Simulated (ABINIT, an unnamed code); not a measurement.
# Do two plane-wave codes agree on CaGaSiH (P3m1)?, part 2 of 2

Aim: repeat a many-body step on CaGaSiH (P3m1) in a second program.

ABINIT 10.8.3 and the unnamed code; LDA and many-body steps on it, plane waves. Known limits of the many-body steps: not at the basis limit; mesh may overstate the screening; no spin-orbit coupling; coarse k mesh.

So far. Step 3 (Screening, 3×3×2 mesh, 63 bands, screening to 114.3 eV): Local fields lower ε∞ by 10 %. On a Γ-centred mesh this coarse the value itself is usually too large, while a short band sum pulls it down. Step 4 (ABINIT, norm-conserving, Godby-Needs plasmon pole): The gap on the mesh goes from 0.31 eV to 1.10 eV, a correction of +0.79 eV.

### Step 5. The unnamed code, norm-conserving, Godby-Needs plasmon pole

This step: unnamed code; G0W0 on LDA, plane waves, norm-conserving pseudopotentials.

Now the one-shot GW correction: screening in the RPA, then the self-energy of the levels asked for.

Input file input.yaml:

```yaml
crystal:
  lattice:
    - [4.0911, 0.0, 0.0]
    - [-2.04555, 3.5429965294, 0.0]
    - [0.0, 0.0, 4.7628]
  atoms:
    - { symbol: Ca, position: [0.3333333333, 0.6666666667, 0.0] }
    - { symbol: Ga, position: [0.0, 0.0, 0.5568] }
    - { symbol: Si, position: [0.6666666667, 0.3333333333, 0.4337] }
    - { symbol: H, position: [0.0, 0.0, 0.925] }
kpoints:
  mp_grid: { grid: [3, 3, 2] }
hamiltonian:
  xc: lda
  pseudopotentials: { kind: nc, accuracy: stringent }
scf:
  occupations: { method: fixed }
gw:
  n_empty_bands: 45
  ecut_chi: 114.29
  qp_bands: [v2, c2]
  qp_kpoints:
    - [0.0, 0.0, 0.5]
    - [0.3333333333333, 0.3333333333333, 0.0]
    - [0.0, 0.0, 0.0]
  screening: { model: godby_needs }
  pair_densities: pseudo
  plasmon_pole_fit_frequency: 26.8146
basis:
  ecutwfc: 1224.51
```

On the command line:

```
$ dft run input.yaml --threads 4 --pin off --max-ram 7372MiB --backend cpu --events-out ev --progress --plain --runs-dir out
```

Numbers of over 12 decimals in the logs are rounded to 6 here.

Output:

```text
Warning: basis.ecutwfc = 1224.51 eV is below the records' recommended 1551.049016 eV, and the density's cutoff is lower with it unless basis.ecutrho_ratio is high enough to keep the records' density cutoff: compare with a run at a higher cutoff
Engine: dft, aarch64-unknown-linux-gnu
Pseudopotentials: kind: nc
Pseudopotential: Ca, nc, valence charge 10, recommended cutoff 979.609905 eV (normal), Ca.nc.paw (PseudoDojo's, or run here from an input of PseudoDojo's; its table is named by hamiltonian.pseudopotentials.accuracy)
Pseudopotential: Ga, nc, valence charge 21, recommended cutoff 1551.049016 eV (normal), Ga.nc.paw (PseudoDojo's, or run here from an input of PseudoDojo's; its table is named by hamiltonian.pseudopotentials.accuracy)
Pseudopotential: Si, nc, valence charge 4, recommended cutoff 435.38218 eV (normal), Si.nc.paw (PseudoDojo's, or run here from an input of PseudoDojo's; its table is named by hamiltonian.pseudopotentials.accuracy)
Pseudopotential: H, nc, valence charge 1, recommended cutoff 1006.821291 eV (normal), H.nc.paw (PseudoDojo's, or run here from an input of PseudoDojo's; its table is named by hamiltonian.pseudopotentials.accuracy)
Functional definition: SPW92
  exchange = slater_x
  correlation = pw_c
Crystal: 4 atoms, lattice volume = 69.036 Å³
Basis set: ecut = 1224.51 eV, 6717 PW (Γ)
Bands: 22, of which v1, the nominal top of the filled ones, is band 18 counted from 1 (17 counted from 0)
Symmetry: 6 space group operations
Space group: P3m1 (ITA 156), of the structure as read, at distance tolerance 4.1e-5 Å
k-points: 6 of 18 (time reversal used)
Non-local potential: Ca, projectors of the file, l = 0: 2, l = 1: 2, l = 2: 2
Non-local potential: Ga, projectors of the file, l = 0: 2, l = 1: 2, l = 2: 2
Non-local potential: Si, projectors of the file, l = 0: 2, l = 1: 2, l = 2: 2
Non-local potential: H, projectors of the file, l = 0: 2, l = 1: 1
Initial density: superposition of atomic densities (chi_scale 0.1, normalization cell, long waves kept (reshape's long-wave potential 0.00 eV rms))
Initial wavefunctions: pseudopotential atomic-orbital guess
Functional: x = slater, c = lda
SCF iter   1: F=—  HF=-7933.693721 eV  |F-HF|=—  |Δ(HF+E_count)|=         —  Δρ=8.27e-2  dr2=4.37e0  ethr=3.10e-3  ⟨swp⟩=8.0  Hψ=650  notcnv=0  defer=8
preconditioner: auto → Resta (q_TF=auto, 2.448 Å⁻¹)  ε∞=5.1  [insulator: Δε(μ)=0.014 eV  Ē_g=9.843 eV  n_scr=20 (ndim 8)  ℏωp=20.0 eV  f_vac=0.000  ε∞_Penn≈5.1]
SCF iter   2: F=—  HF=-7932.344707 eV  |F-HF|=—  |Δ(HF+E_count)|=    1.35e0  Δρ=2.83e-2  dr2=5.34e-1  ethr=3.10e-3  ⟨swp⟩=3.7  Hψ=338  notcnv=0  defer=7
SCF iter   3: F=—  HF=-7932.177480 eV  |F-HF|=—  |Δ(HF+E_count)|=   1.67e-1  Δρ=1.02e-2  dr2=7.12e-2  ethr=1.48e-3  ⟨swp⟩=3.5  Hψ=193  notcnv=0  defer=10
SCF iter   4: F=—  HF=-7932.158422 eV  |F-HF|=—  |Δ(HF+E_count)|=   1.91e-2  Δρ=2.13e-3  dr2=3.52e-3  ethr=1.98e-4  ⟨swp⟩=3.2  Hψ=234  notcnv=0  defer=12
SCF iter   5: F=—  HF=-7932.158147 eV  |F-HF|=—  |Δ(HF+E_count)|=   2.75e-4  Δρ=7.04e-4  dr2=3.09e-4  ethr=9.78e-6  ⟨swp⟩=3.5  Hψ=247  notcnv=0  defer=11
SCF iter   6: F=—  HF=-7932.158091 eV  |F-HF|=—  |Δ(HF+E_count)|=   5.62e-5  Δρ=1.55e-4  dr2=1.53e-5  ethr=8.59e-7  ⟨swp⟩=2.0  Hψ=215  notcnv=0  defer=11
SCF iter   7: F=—  HF=-7932.158092 eV  |F-HF|=—  |Δ(HF+E_count)|=   9.39e-7  Δρ=3.64e-5  dr2=8.02e-7  ethr=4.25e-8  ⟨swp⟩=2.0  Hψ=223  notcnv=0  defer=11
SCF iter   8: F=-7932.158092 eV  HF=-7932.158092 eV  |F-HF|=3.42e-8  |Δ(HF+E_count)|=   1.11e-7  Δρ=1.05e-5  dr2=5.00e-8  ethr=2.78e-10  ⟨swp⟩=9.5  Hψ=703  notcnv=0
SCF 1 converged in 8 iterations: F = -7932.158092 eV  dr2 = 5.00e-8
NSCF: frozen V_eff on 6 k-points
G₀W₀ screening: q 1/6
[... further progress lines ...]
NSCF: frozen V_eff on 1 k-points
NSCF: frozen V_eff on 1 k-points
[...]
SCF converged after 8 iterations
Free energy (F): -7932.158092 eV
Harris-Foulkes:  -7932.158092 eV  (|F-HF|=3.42e-8)
Internal energy: -7932.158092 eV  (E = F + TS)
E sigma→0 (E₀):  -7932.158092 eV
Fermi energy:    8.564642 eV
--- Per-component energies (eV) ---
  E_band       = -959.685590
  E_kinetic    = 3682.902131
  E_local      = -9158.580141  (includes V_loc(G=0)·N_el)
  E_nonlocal   = -1511.359681
  E_hartree    = 3525.806060
  E_xc         = -936.558669
  E_vxc        = -1024.265353  (∫ρ·V_xc dr)
  E_ewald      = -3534.367791
  E_smearing   = -0.000000  (= −TS)
  E_closure    = -0.000000  (closes the sum)
  Σ components = -7932.158092   (vs F -7932.158092, Δ=0.00e0)
--- Band table (eV; the first three rows and the last of 6) ---
  k-point 0: bands = [... 14 lower, 3.8131, 6.2028, 7.6666, 7.6666, 9.4470, 11.3405, 11.3405, 11.8000]
  k-point 1: bands = [... 14 lower, 1.6723, 8.2403, 8.2403, 8.5646, 9.7834, 9.8056, 9.8056, 10.7123]
  k-point 2: bands = [... 14 lower, 2.5024, 5.2054, 6.7273, 6.9716, 8.9825, 10.3089, 10.8788, 11.0561]
  k-point 5: bands = [... 14 lower, 1.1019, 3.7402, 4.7477, 6.5435, 9.9322, 11.8858, 11.9551, 12.1718]
--- G₀W₀: ω_p = 26.8146 eV, 18 q-points, 45 empty bands' worth ---
  eigenvalues of the whole cell's RPA ε∞ on this k-mesh (on a slab, of 1 + 4πα/V) = 17.0686, 50.9480, 50.9480; static W/v taken at q = 0 is 0.027194
  GN-PPA: 107658/660985 pairs with Re ω̃² < 0 across q-mesh
    ik  band        ε_KS         Σx   Σc(E_QP)       V_xc       Z   E_QP_lin       E_QP  E_QP is
     0    17      7.6666   -13.1597     1.5067   -11.7192  0.7728     7.7327     7.7327  root
     0    18      7.6666   -13.1597     1.5067   -11.7192  0.7728     7.7327     7.7327  root
     0    19      9.4470    -6.7505    -4.0130   -11.3248  0.7758    10.0108    10.0083  root
     0    20     11.3405    -6.3071    -4.3772   -11.2931  0.7714    11.9527    11.9492  root
     1    17      8.2403   -13.5885     1.6013   -11.9365  0.7727     8.1895     8.1895  root
     1    18      8.5646   -12.4840     1.2105   -11.1907  0.7688     8.4818     8.4818  root
     1    19      9.7834    -7.4664    -4.2772   -12.4640  0.7725    10.5081    10.5038  root
     1    20      9.8056    -7.0107    -4.1986   -12.1639  0.7791    10.7680    10.7602  root
     4    17      5.5382   -14.9194     2.6538   -12.1905  0.7618     5.4632     5.4633  root
     4    18      7.5310   -11.9403     1.2333   -10.7186  0.7657     7.5426     7.5426  root
     4    19      8.8639    -7.0372    -3.6915   -11.4073  0.7830     9.5457     9.5425  root
     4    20     10.5502    -5.6500    -4.6147   -11.0426  0.7785    11.3339    11.3280  root
```

Elapsed: 6.3 s, on 4 threads of Arm Neoverse V1, shared host; peak memory 0.63 GiB; 24 s of CPU time.

In the SCF lines HF is the Harris–Foulkes energy and dr2 the Hartree energy of the density residual, in eV; the loop may stop once dr2 is under the threshold and the program's other checks hold. Hψ counts applications of the Hamiltonian.

Numbers from this step:

- G0W0 gap on the points computed: 1.061 eV
- starting gap on the mesh: 0.2993 eV
- Z at the valence top: 0.7688
- Z at the conduction bottom: 0.7830
- k of the valence top: 0, 0, -0.5
- k of the conduction bottom: 0.3333, 0.3333, 0
- gap by the linearised equation: 1.064 eV

Against G0W0 in ABINIT (3×3×2 mesh, 63 bands, screening to 114.3 eV, Godby-Needs plasmon pole), the gap moves by −0.039 eV.

### Step 6. The unnamed code, PAW, contour deformation

This step: G0W0 on LDA, plane waves, PAW.

Changes to input.yaml since step 5:

```diff
@@ -14,3 +14,2 @@
   xc: lda
-  pseudopotentials: { kind: nc, accuracy: stringent }
 scf:
@@ -25,6 +24,2 @@
     - [0.0, 0.0, 0.0]
-  screening: { model: godby_needs }
-  pair_densities: pseudo
-  plasmon_pole_fit_frequency: 26.8146
-basis:
-  ecutwfc: 1224.51
+  screening: { model: contour_deformation }
```

Output:

```text
[...]
Crystal: 4 atoms, lattice volume = 69.036 Å³
Basis set: ecut = 420 eV, 1347 PW (Γ)
Bands: 18, of which v1, the nominal top of the filled ones, is band 14 counted from 1 (13 counted from 0)
Symmetry: 6 space group operations
[...]
k-points: 6 of 18 (time reversal used)
[...]
SCF iter   1: F=—  HF=-6105.234050 eV  |F-HF|=—  |Δ(HF+E_count)|=         —  Δρ=6.63e-3  dr2=2.56e-2  ethr=1.77e-3  ⟨swp⟩=4.5  Hψ=487  notcnv=0  defer=8
[...]
SCF iter   7: F=-6105.225826 eV  HF=-6105.225826 eV  |F-HF|=4.80e-10  |Δ(HF+E_count)|=   3.87e-8  Δρ=4.84e-6  dr2=1.69e-8  ethr=3.57e-10  ⟨swp⟩=5.2  Hψ=426  notcnv=0
SCF 1 converged in 7 iterations: F = -6105.225826 eV  dr2 = 1.69e-8
[...]
NSCF: frozen V_eff on 6 k-points
G₀W₀ screening: q 1/6
[... further progress lines ...]
[...]
SCF converged after 7 iterations
Free energy (F): -6105.225826 eV
[...]
Internal energy: -6105.225826 eV  (E = F + TS)
E sigma→0 (E₀):  -6105.225826 eV
Fermi energy:    7.866290 eV
[...]
--- Band table (eV; the first three rows and the last of 6) ---
  k-point 0: bands = [... 10 lower, 3.1146, 5.5051, 6.9704, 6.9704, 8.7539, 10.6389, 10.6389, 11.1032]
  k-point 1: bands = [... 10 lower, 0.9722, 7.5445, 7.5445, 7.8663, 9.0986, 9.1057, 9.1057, 10.0136]
  k-point 2: bands = [... 10 lower, 1.8073, 4.5070, 6.0306, 6.2735, 8.2822, 9.6114, 10.1808, 10.3580]
  k-point 5: bands = [... 10 lower, 0.4063, 3.0403, 4.0490, 5.8444, 9.2272, 11.1919, 11.2615, 11.4775]
--- G₀W₀: contour deformation, 8 samples at zero and on the imaginary axis and 1 off it, 18 q-points, 45 empty bands' worth ---
[...]
0    13      6.9704   -14.2771     1.5244   -13.0442  0.7431     7.2610     7.2618  root
     0    14      6.9704   -14.2771     1.5244   -13.0442  0.7431     7.2610     7.2618  root
     0    15      8.7539    -7.9839    -4.0225   -12.7485  0.7442     9.5039     9.4960  root
     0    16     10.6389    -7.2672    -4.4300   -12.4464  0.7483    11.4109    11.3880  root
     1    13      7.5445   -14.9932     1.6083   -13.5761  0.7502     7.7352     7.7357  root
     1    14      7.8663   -13.3967     1.2423   -12.2754  0.7397     7.9872     7.9873  root
     1    15      9.0986    -9.3858    -4.3166   -14.6526  0.7387    10.0655    10.0488  root
     1    16      9.1057    -7.5914    -4.2663   -12.9361  0.7483    10.2190    10.1841  root
     4    13      4.8403   -15.5407     2.6857   -12.8922  0.7211     4.8775     4.8775  root
     4    14      6.8337   -12.9904     1.2764   -12.0007  0.7357     7.1187     7.1203  root
     4    15      8.1648    -7.4552    -3.6892   -11.9346  0.7540     8.9673     8.9549  root
     4    16      9.8506    -6.2452    -4.6624   -11.8335  0.7382    10.7967    10.7765  root
```

Wall time 2.5 s (4 threads); peak memory 0.36 GiB; 8.2 s of CPU time.

Numbers from this step:

```
G0W0 gap on the points computed : 0.9676 eV
starting gap on the mesh        : 0.2985 eV
Z at the valence top            : 0.7397
Z at the conduction bottom      : 0.7540
k of the valence top            : 0, 0, -0.5
k of the conduction bottom      : 0.3333, 0.3333, 0
gap by the linearised equation  : 0.9801 eV
```

Against G0W0 in ABINIT (3×3×2 mesh, 63 bands, screening to 114.3 eV, Godby-Needs plasmon pole), the gap moves by −0.132 eV.

### Step 7. The unnamed code, norm-conserving, contour deformation

This step: G0W0 on LDA, plane waves, norm-conserving pseudopotentials.

Changes to input.yaml since step 6:

```diff
@@ -14,2 +14,3 @@
   xc: lda
+  pseudopotentials: { kind: nc, accuracy: stringent }
 scf:
@@ -25 +26,4 @@
   screening: { model: contour_deformation }
+  pair_densities: pseudo
+basis:
+  ecutwfc: 1224.51
```

Output:

```text
[...]
Crystal: 4 atoms, lattice volume = 69.036 Å³
Basis set: ecut = 1224.51 eV, 6717 PW (Γ)
Bands: 22, of which v1, the nominal top of the filled ones, is band 18 counted from 1 (17 counted from 0)
Symmetry: 6 space group operations
[...]
k-points: 6 of 18 (time reversal used)
[...]
1    19      9.7834    -7.4664    -4.2548   -12.4640  0.7386    10.5283    10.5262  root
     1    20      9.8056    -7.0107    -4.1832   -12.1639  0.7482    10.8017    10.7755  root
     4    17      5.5382   -14.9194     2.7081   -12.1905  0.7217     5.5175     5.5175  root
     4    18      7.5310   -11.9403     1.3261   -10.7186  0.7348     7.6352     7.6354  root
     4    19      8.8639    -7.0372    -3.6439   -11.4073  0.7541     9.6002     9.5901  root
     4    20     10.5502    -5.6500    -4.5868   -11.0426  0.7380    11.3726    11.3559  root
[key lines of the parts left out:]
SCF converged after 8 iterations
Free energy (F): -7932.158092 eV
Fermi energy:    8.564642 eV
```

It took 6.9 s on 4 threads; peak memory 0.63 GiB.

This step gave:

```
G0W0 gap on the points computed : 1.048 eV
starting gap on the mesh        : 0.2993 eV
k of the valence top            : 0, 0, -0.5
k of the conduction bottom      : 0.3333, 0.3333, 0
gap by the linearised equation  : 1.058 eV
```

Against G0W0 in the unnamed code (3×3×2 mesh, 59 bands, screening to 114.29 eV, contour deformation), the gap moves by +0.080 eV.

### Step 8. Side by side

Times are wall times on the hardware named with each run, good to a factor of about two. A run's time includes the screening step that it read.

```csv
run,mesh,bands,screening cutoff (eV),DFT gap (eV),gap on the mesh (eV),direct (eV),ε∞ used,time
"ABINIT, norm-conserving, Godby-Needs plasmon pole",3×3×2,63,114.3,0.308,1.100,2.029,35.71,-
"unnamed code, norm-conserving, Godby-Needs plasmon pole",3×3×2,63,114.29,0.299,1.061,-,39.65,6.3 s
"unnamed code, PAW, contour deformation",3×3×2,59,114.29,0.298,0.968,-,39.57,2.5 s
"unnamed code, norm-conserving, contour deformation",3×3×2,63,114.29,0.299,1.048,-,39.65,6.9 s
```

### Step 9. Outcome

```yaml
abinit_norm_conserving_godby_needs_plasmon_pole: 1.100 eV
dft_norm_conserving_godby_needs_plasmon_pole: 1.061 eV
dft_paw_contour_deformation: 0.968 eV
dft_norm_conserving_contour_deformation: 1.048 eV
known_limits: not at the basis limit; mesh may overstate the screening; no spin-orbit coupling; coarse k mesh
```

In words: unnamed code, norm-conserving, Godby-Needs plasmon pole lies −0.039 eV from ABINIT, norm-conserving, Godby-Needs plasmon pole; the starts differ by −0.008 eV and the shifts by −0.031 eV. The unnamed code, PAW, contour deformation lies −0.132 eV from ABINIT, norm-conserving, Godby-Needs plasmon pole; the starts differ by −0.009 eV and the shifts by −0.123 eV. The unnamed code solves the quasiparticle equation for its root while ABINIT linearises it; linearised, the unnamed code gives 0.980 eV, −0.120 eV from ABINIT. The unnamed code, norm-conserving, contour deformation lies −0.052 eV from ABINIT, norm-conserving, Godby-Needs plasmon pole; the starts differ by −0.008 eV and the shifts by −0.044 eV. The unnamed code solves the quasiparticle equation for its root while ABINIT linearises it; linearised, the unnamed code gives 1.058 eV, −0.042 eV from ABINIT. Rows with PAW differ in potentials and in the treatment of core-valence exchange; only pairs with norm-conserving files and the same frequency model test the programs themselves. The unnamed code builds its density on the GW mesh itself and its time holds the whole chain; ABINIT read a density from a denser mesh. Bands and cutoff are finite, so the gap is not at the basis limit. The miss can reach some tenths of an eV and take either sign; the mesh is an error of its own. In the G0W0 runs levels were corrected at 3 k points alone, so a gap called «on the mesh» is the least over those, and an edge elsewhere would be missed. A denser mesh or path gives a starting gap of 0.11 eV: the GW mesh misses a band edge, so its gaps are not the fundamental one. The 3×3×2 mesh is coarse for this cell (its supercell is 10 Å along the shortest edge). The RPA ε∞ on it, from the LDA start, is 17.07 and 50.95; such meshes misread the long-range screening, most where the gap is narrow. The RPA ε∞ on this mesh reaches over 25; with a narrow direct gap a coarse mesh can overstate it, and the correction is then too small. The many-body steps are scalar-relativistic: spin-orbit coupling is not in them.

[Paths, hosts, dates, memory and timing lines, banners, echoed tables and standing remarks are left out of the program output.]

[Logs are printed without paths, hosts, clocks, repeated set-up lines and the standing remarks that a program may print on its own settings, such as how far it seeks lower states.]

[Runs of the session that timed out or met a known fault of the program may be left out.]

[Hosts, paths, dates, database ids (printed as entryN), source tags and the programs' standing remarks are cut or masked in the printed files.]

[G0W0 gaps are taken among the corrected bands and points alone; a level outside them can change the order at an edge.]

[Where the unnamed code stands beside ABINIT at settings called matched, ABINIT's density can come from a denser mesh and the files from another edition; pairs whose starting gaps differed by over 0.03 eV were left out, so agreement reads better than it is.]
